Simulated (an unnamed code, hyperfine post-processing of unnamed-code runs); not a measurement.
# From spin density to shift: 29Si in LiFeSiO4

A spin-polarised calculation (DFT, PBEsol+U, plane-wave PAW, default files (PAW set soft_2), collinear spin, scalar-relativistic; the unnamed code) with all Fe moments parallel (S = 2.5 each) puts a spin density ρ↑ − ρ↓ of 0.4613 e/Å³, counted along the moments, at one Si nucleus (4 Fe through links of 120 to 126° (4)). Take g = 2, spin-only moments and Θ = 0 K (a pure Curie law); γ/2π of 29Si is -8.4655 MHz/T.

**Task.** Find the contact field, the hyperfine constant and the contact shift at 320 K and 360 K, supposing that the crystal is a paramagnet with these local moments at both.

1. A spin density ρ_s carries a moment density μB ρ_s, and the contact field is B_c = (2μ₀/3) μB ρ_s. For 1 e/Å³ that is 7.769 T, so B_c = 3.584 T.

2. With H = A S·I summed over the ions, A = γB_c/(2πS) = -8.4655 × 3.584 / 2.5 = -12.1 MHz.

3. In a field B0 the paramagnet reaches only a fraction of saturation, M/M_sat = g μB (S + 1) B0 / [3 k_B (T − Θ)]. At 320 K this is 4.8979e-03 per tesla, or 5.73 % at 11.7 T.

4. The shift is that fraction of B_c over B0, so B0 drops out: δ = 3.584 × 4.8979e-03 × 10⁶ = 17600 ppm at 320 K.

5. At 360 K it scales by (320 − Θ)/(360 − Θ) = 0.889, to 15600 ppm.

6. The sign says that the spin at the nucleus is parallel to the Fe moments, as where half-filled orbitals delocalise onto the site. Over this level and the 2 others of the session's ladder with the same moment and an open gap (any hybrids aside), the field runs from 3.30 to 4.10 T. Orbital and pseudocontact parts are not included.

The run (unnamed code, SCF and fields at the nuclei, PBEsol+U, spin-polarised, LiFeSiO4, 14 atoms, k-mesh 6×5×4, cutoff 420 eV) took 63 s on 4 threads of Arm Neoverse V1, shared host.

[Hosts, paths, dates, database ids (printed as entryN), source tags and the programs' standing remarks are cut or masked in the printed files.]
